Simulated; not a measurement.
## Mn3As: which magnetic order is lowest

Aim: find out whether Mn3As carries moments, and which collinear order costs least.

Program: an electronic-structure code. Level of theory: PBEsol; plane-wave spin-polarised DFT, collinear, default PAW files, self-consistent single point. Results are calculated unless marked as measured.

Most raw output is cut from this account.

In doubt: couplings from runs with rigid moments are approximate, which bears on exchange couplings and what follows from them.

### Step 1. Starting point

Symmetry: Cmcm, No. 63, orthorhombic system. Conventional cell: a = 3.658 Å, b = 17.022 Å, c = 3.877 Å, α = 90.00°, β = 90.00°, γ = 90.00°. Mn has 2 As at 2.60 Å and 10 Mn at 2.67 to 2.86 Å nearest. Nearest to Mn lie 2 As at 2.58 Å and 8 Mn at 2.67 to 2.69 Å. Nearest to Mn lie 5 As at 2.54 to 2.71 Å and 2 Mn at 2.86 Å. Nearest to As lie 9 Mn at 2.54 to 2.71 Å. Farther neighbours are not listed.

### Step 2. Order 1, typed as ferro ++++++

The first start has every moment pointing the same way.

Contents of input.yaml:

```yaml
crystal:
  lattice:
    - [1.8290649981, -8.5108900897, 0.0]
    - [1.8290649981, 8.5108900897, 0.0]
    - [0.0, 0.0, 3.87657417]
  atoms:
    - { symbol: Mn, position: [0.55982304, 0.44017696, 0.75], spin: 3.5 }
    - { symbol: Mn, position: [0.44017696, 0.55982304, 0.25], spin: 3.5 }
    - { symbol: Mn, position: [0.94538158, 0.05461843, 0.75], spin: 3.5 }
    - { symbol: Mn, position: [0.05461843, 0.94538157, 0.25], spin: 3.5 }
    - { symbol: Mn, position: [0.18935545, 0.81064454, 0.75], spin: 3.5 }
    - { symbol: Mn, position: [0.81064454, 0.18935545, 0.25], spin: 3.5 }
    - { symbol: As, position: [0.33841386, 0.66158614, 0.75] }
    - { symbol: As, position: [0.66158614, 0.33841386, 0.25] }
magnetization:
  spin_polarized: true
kpoints:
  mp_grid: { grid: [10, 10, 10] }
hamiltonian:
  xc: pbesol
scf:
  occupations: { method: fermi_dirac, width: 0.15 }
  lower_state_search: "off"
checkpoint:
  write: ground.run
  compress: false
  write_wavefunctions: false
  write_every: 100000
output:
  write_density: true
  write_potential: true
  elf: true
  volumetric_format: npy
```

Launch:

```console
> dft run input.yaml --threads 4 --pin off --max-ram 8192MiB --backend cpu --events-out ev --progress --plain --runs-dir out
```

Wall time 2.7 min (4 threads of Arm Neoverse V1, shared host); peak memory 2.3 GiB.

Site moment by atom:

| atom | site moment (μB) |
| --- | --- |
| Mn1 | 2.47 |
| Mn2 | 2.47 |
| Mn3 | 2.01 |
| Mn4 | 2.01 |
| Mn5 | 3.36 |
| Mn6 | 3.36 |
| As7 | -0.11 |
| As8 | -0.11 |

The run ends ferromagnetic, with moments up to 3.36 μB.

Spin density in the bc plane of the conventional cell at fractional x = 0.000, with atoms of Mn and As within 0.2 Å of it.

Values in e/Å³, 6 rows by 16 columns, each cell a mean:
```
0.5 0.4 0.0 0.0 0.0 0.0 0.4 0.7 0.0 0.0 0.0 0.0 0.6 0.7 0.0 0.0
1.4 1.1 0.0 0.0 0.0 0.0 1.1 2.0 0.0 0.0 0.0 0.0 1.7 2.3 0.0 0.0
0.2 0.2 0.0 0.0 0.0 0.0 0.2 0.3 0.0 0.0 0.0 0.0 0.3 0.4 0.0 0.0
0.0 0.0 0.5 0.8 0.0 0.0 0.0 0.0 0.5 0.6 0.0 0.0 0.0 0.0 0.2 0.6
0.0 0.0 1.4 2.6 0.0 0.0 0.0 0.0 1.4 1.7 0.0 0.0 0.0 0.0 0.6 1.9
0.0 0.0 0.2 0.4 0.0 0.0 0.0 0.0 0.2 0.3 0.0 0.0 0.0 0.0 0.1 0.3
```
Columns run along b (17.0 Å), rows up along c (3.9 Å), edges of the conventional cell, whose origin can differ from the input's. Atoms in or near the plane, at fractional coordinates: Mn at (0.44, 0.75), Mn at (0.56, 0.25), Mn at (0.05, 0.75), Mn at (0.95, 0.25), Mn at (0.81, 0.75), Mn at (0.19, 0.25), As at (0.66, 0.75), As at (0.34, 0.25).

Valence density in the bc plane of the conventional cell at fractional x = 0.000, with atoms of Mn and As within 0.2 Å of it. It is the smooth field of the valence electrons, not physical close to the nuclei.

Values in e/Å³, 6 rows by 16 columns, each cell a mean:
```
 3  2  0  0  0  0  2  3  0  0  4  1  2  3  0  0
 9  7  0  0  0  0  6 11  0  0 15  2  7  9  0  0
 1  1  0  0  0  0  1  2  0  0  2  0  1  1  0  0
 0  0  2  3  0  4  0  0  2  3  0  0  0  0  1  4
 0  0  6 11  1 16  1  0  7  9  0  0  0  0  4 12
 0  0  1  1  0  2  0  0  1  1  0  0  0  0  1  2
```
Columns run along b (17.0 Å), rows up along c (3.9 Å), edges of the conventional cell, whose origin can differ from the input's. Atoms in or near the plane, at fractional coordinates: Mn at (0.44, 0.75), Mn at (0.56, 0.25), Mn at (0.05, 0.75), Mn at (0.95, 0.25), Mn at (0.81, 0.75), Mn at (0.19, 0.25), As at (0.66, 0.75), As at (0.34, 0.25).

ELF in the bc plane of the conventional cell at fractional x = 0.000, with atoms of Mn and As within 0.2 Å of it. It is the smooth field of the valence electrons, not physical close to the nuclei.

Values, 6 rows by 16 columns, each cell a mean:
```
0.35 0.31 0.19 0.14 0.26 0.41 0.31 0.36 0.26 0.39 0.48 0.55 0.33 0.35 0.28 0.29
0.55 0.49 0.18 0.13 0.14 0.22 0.44 0.60 0.26 0.45 0.28 0.53 0.50 0.55 0.31 0.33
0.28 0.24 0.19 0.14 0.33 0.49 0.29 0.27 0.24 0.33 0.55 0.54 0.26 0.27 0.26 0.25
0.28 0.29 0.31 0.38 0.50 0.48 0.44 0.26 0.31 0.35 0.39 0.29 0.14 0.18 0.26 0.40
0.29 0.34 0.45 0.59 0.50 0.27 0.48 0.29 0.49 0.55 0.21 0.15 0.13 0.18 0.39 0.65
0.26 0.25 0.25 0.28 0.48 0.55 0.39 0.23 0.25 0.28 0.47 0.37 0.15 0.17 0.23 0.30
```
Columns run along b (17.0 Å), rows up along c (3.9 Å), edges of the conventional cell, whose origin can differ from the input's. Atoms in or near the plane, at fractional coordinates: Mn at (0.44, 0.75), Mn at (0.56, 0.25), Mn at (0.05, 0.75), Mn at (0.95, 0.25), Mn at (0.81, 0.75), Mn at (0.19, 0.25), As at (0.66, 0.75), As at (0.34, 0.25).

### Step 3. Run 2 (antiferro ++−−+−)

Opposed moments come next; the k mesh has the same density, so that energies compare.

input.yaml, the sections that differ from step 2:

```yaml
crystal:
  lattice:
    - [1.8290649981, -8.5108900897, 0.0]
    - [1.8290649981, 8.5108900897, 0.0]
    - [0.0, 0.0, 3.87657417]
  atoms:
    - { symbol: Mn, position: [0.55982304, 0.44017696, 0.75], spin: 3.5 }
    - { symbol: Mn, position: [0.44017696, 0.55982304, 0.25], spin: 3.5 }
    - { symbol: Mn, position: [0.94538158, 0.05461843, 0.75], spin: -3.5 }
    - { symbol: Mn, position: [0.05461843, 0.94538157, 0.25], spin: -3.5 }
    - { symbol: Mn, position: [0.18935545, 0.81064454, 0.75], spin: 3.5 }
    - { symbol: Mn, position: [0.81064454, 0.18935545, 0.25], spin: -3.5 }
    - { symbol: As, position: [0.33841386, 0.66158614, 0.75] }
    - { symbol: As, position: [0.66158614, 0.33841386, 0.25] }
# magnetization, kpoints, hamiltonian, scf, checkpoint: as in step 2
# output: removed
```

The job ended after 6.5 min (4 threads; peak memory 2.5 GiB).

Residual by cycle:

cycle, log10 residual and a bar from the least value:
```
        1        2.6 ##############################
        5        1.3 ##########################
        8        0.6 ########################
       12       -0.8 ####################
       15       -1.5 ##################
       19       -2.3 ###############
       22       -3.3 ############
       26       -4.3 #########
       29       -4.2 #########
       33       -5.8 ####
       36       -6.3 ###
       40       -7.3
```

The run was cut off at its time limit.

After 40 cycles the residual stands at 5.4e-8.

### Step 4. Order 3, typed as antiferro +−+−−+

The density is converged from the given moments; the state reached depends on that start.

input.yaml, the sections that differ from step 3:

```yaml
crystal:
  lattice:
    - [1.8290649981, -8.5108900897, 0.0]
    - [1.8290649981, 8.5108900897, 0.0]
    - [0.0, 0.0, 3.87657417]
  atoms:
    - { symbol: Mn, position: [0.55982304, 0.44017696, 0.75], spin: 3.5 }
    - { symbol: Mn, position: [0.44017696, 0.55982304, 0.25], spin: -3.5 }
    - { symbol: Mn, position: [0.94538158, 0.05461843, 0.75], spin: 3.5 }
    - { symbol: Mn, position: [0.05461843, 0.94538157, 0.25], spin: -3.5 }
    - { symbol: Mn, position: [0.18935545, 0.81064454, 0.75], spin: -3.5 }
    - { symbol: Mn, position: [0.81064454, 0.18935545, 0.25], spin: 3.5 }
    - { symbol: As, position: [0.33841386, 0.66158614, 0.75] }
    - { symbol: As, position: [0.66158614, 0.33841386, 0.25] }
# magnetization, kpoints, hamiltonian, scf, checkpoint: as in step 3
```

Elapsed: 5.1 min, on 4 threads; peak memory 2.5 GiB; 20 min of CPU time.

Site moment by atom:

| atom | site moment (μB) |
| --- | --- |
| Mn1 | 2.70 |
| Mn2 | -2.70 |
| Mn3 | 2.47 |
| Mn4 | -2.47 |
| Mn5 | -3.41 |
| Mn6 | 3.41 |
| As7 | 0.00 |
| As8 | 0.00 |

The run ends antiferromagnetic, with moments up to 3.41 μB, 81.0 meV an atom below the first run in free energy.

### Step 5. Order 4, typed as antiferro +−+−+−

A self-consistent run from these starting moments shows which magnetic state they lead to.

Changes to input.yaml since step 4:

```diff
@@ -10,4 +10,4 @@
     - { symbol: Mn, position: [0.05461843, 0.94538157, 0.25], spin: -3.5 }
-    - { symbol: Mn, position: [0.18935545, 0.81064454, 0.75], spin: -3.5 }
-    - { symbol: Mn, position: [0.81064454, 0.18935545, 0.25], spin: 3.5 }
+    - { symbol: Mn, position: [0.18935545, 0.81064454, 0.75], spin: 3.5 }
+    - { symbol: Mn, position: [0.81064454, 0.18935545, 0.25], spin: -3.5 }
     - { symbol: As, position: [0.33841386, 0.66158614, 0.75] }
```

It took 5.3 min on 4 threads; peak memory 2.5 GiB.

The run ends antiferromagnetic, with moments up to 3.36 μB, 93.8 meV an atom below the first run in free energy.

### Step 6. Ranking

Lowest of the starts tried; no proof of the ground state. Ranking, by row:

| typed order | final state | order kept | energy over the lowest (meV an atom) | energy (meV a magnetic atom) | largest moment (μB) | net moment (μB a cell) | atoms |
| --- | --- | --- | --- | --- | --- | --- | --- |
| antiferro +-+-+- | antiferromagnetic | yes | 0 | 0 | 3.363 | 0 | 8 |
| antiferro +-+--+ | antiferromagnetic | yes | 12.82 | 17.1 | 3.408 | 0 | 8 |
| ferro ++++++ | ferromagnetic | yes | 93.8 | 125.1 | 3.362 | 15.93 | 8 |

### Step 7. Do the couplings give these energies?

Couplings from a run on the lowest state (rigid moments), the nearest shells, then any above a tenth of the largest J:

| pair | distance (Å) | mean J (meV) | range within the shell (meV) |
| --- | --- | --- | --- |
| Mn–Mn | 2.67 | -12.5 | 29 |
| Mn–Mn | 2.69 | -22.0 | 0 |
| Mn–Mn | 2.81 | -23.4 | 0 |
| Mn–Mn | 2.86 | -11.1 | 0 |
| Mn–Mn | 3.00 | -7.00 | 0 |
| Mn–Mn | 3.37 | -11.4 | 0 |
| Mn–Mn | 3.66 | 4.81 | 2.9 |
| Mn–Mn | 3.88 | 3.89 | 1.4 |
| Mn–Mn | 4.54 | -3.65 | 0 |

With E = −Σ J e·e over ordered pairs, summed pair by pair out to 6.76 Å, the orders cost (meV a magnetic atom):

| typed order | self-consistent | from the couplings |
| --- | --- | --- |
| antiferro +-+-+- | 0.0 | 0.0 |
| antiferro +-+--+ | 17.1 | -4.2 |
| ferro ++++++ | 125.1 | 146.2 |

### Step 8. Summary of results

```
lowest state found                : antiferromagnetic (typed antiferro +−+−+−)
largest site moment in that state : 3.36 μB
net moment a cell in that state   : 0 μB
next state                        : antiferromagnetic, 17.1 meV a magnetic atom higher
```

In words: Of the runs that finished, the antiferromagnetic state from the start «antiferro +−+−+−» lies lowest, with moments up to 3.36 μB, 17 meV a magnetic atom below the next, another antiferromagnetic state. A coupling run on the lowest state with moments reads a negative rotation (-810 meV a cell at q = (-0.50, -0.50, 0.00) of its cell, a point of a coarse mesh), so another order, collinear or not, may lie lower; for orders in the ranking the self-consistent energies outweigh this reading. The couplings rank the orders otherwise than the self-consistent runs; why was not tested. Not in the ranking, since the run did not finish: «antiferro ++−−+−». These are free energies at a smearing of 0.15 eV; extrapolated to zero width the step to the next state is 22.2 meV a magnetic atom.

To bear in mind: Only free energies at a smearing of 0.15 eV are compared; with states at the Fermi level the differences shift at zero width. Only 3 distinct end states were reached, which is no proof of the ground state: further patterns and wavevectors are not in the ranking. The cell is a computed entry of a database, at its computed volume; whether it is the phase that this substance takes at low temperature was not checked, so the results belong to this structure alone. The program's own search for lower states was off in the run that this rests on.

[Logs and program files are shortened in this print: banners, set-up blocks, solver, clock and traceback lines can be left out without a mark of their own.]

[Logs are printed without paths, hosts, clocks, repeated set-up lines and the standing remarks that a program may print on its own settings, such as how far it seeks lower states.]

[Hosts, paths, dates, database ids (printed as entryN), source tags and the programs' standing remarks are cut or masked in the printed files.]

[Where a cell is said to come from a database of computed structures, the database is the Materials Project.]
